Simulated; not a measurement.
Entries from a set of simulations; values are calculated unless marked as measured.

```
MnSi (P2_13): converging λ and the resistivity
1.0
     4.51777    0.00000    0.00000
     0.00000    4.51777    0.00000
     0.00000    0.00000    4.51777
Mn Si
4 4
Direct
  0.13643 0.13643 0.13643
  0.36357 0.86357 0.63643
  0.63643 0.36357 0.86357
  0.86357 0.63643 0.36357
  0.84516 0.84516 0.84516
  0.65484 0.15484 0.34516
  0.34516 0.65484 0.15484
  0.15484 0.34516 0.65484
# method: DFT PBE, scalar-relativistic, plane waves, PAW; PAW set soft_1
# program: unnamed code
# settings of one run: cutoff 420 eV, 8×8×8 k-mesh, Gaussian occupations, smearing width 0.15 eV, collinear spin, 8×8×8 scattering mesh, 2×2×2 q-mesh, PAW set soft 1, starting moments 1.06 1.06 1.06 1.06 0 0 0 0 μB
# cost: 14 runs, 55 min in all on 8 threads of Arm Neoverse V2, shared host (the runs of this entry)
# notes: The run is spin-polarised, with a total moment of 3.86 μB a cell (absolute 4.46). The program’s warnings: phonon interpolation lacks quadrupole term. The Sommerfeld coefficient follows from γ = (π²/3) k_B² N(E_F)(1 + λ) with both spins counted, 3.62 with the factor and 2.57 without (mJ/(mol K²), run with k mesh 8×8×8). At 800 K the mean free path from ρℓ/ρ falls to about 0.79 nm in the direction where it is shortest, a few atomic spacings, where real metals begin to saturate below the Boltzmann values. In the run quoted no mode is imaginary at the wavevectors of the 2×2×2 mesh; wavevectors off that mesh are interpolated. [rest of the remark cut]
# run: PBE, q 2×2×2, k 8×8×8, scattering 8×8×8 (k mesh 8×8×8)
# coupling constant λ: spin up: 0.0596; spin down: 0.534
# log mean phonon energy ħω_log: spin up: 29.7 meV; spin down: 29.5 meV
# states at the Fermi level: spin up: 1.15 states/eV/spin/cell; spin down: 3.20 states/eV/spin/cell
# resistivity at 300 K: 105 μΩ cm
# Drude plasma energy: spin up: 0.373 eV; spin down: 2.10 eV
# resistivity times mean free path: 23.0 × 10⁻¹⁶ Ω m²
# change between its two finest scattering meshes: λ 8 %
# time of that run: 15 min
```

[Logs are printed without paths, hosts, clocks, repeated set-up lines and the standing remarks that a program may print on its own settings, such as how far it seeks lower states.]

[Hosts, paths, dates, database ids (printed as entryN), source tags and the programs' standing remarks are cut or masked in the printed files.]
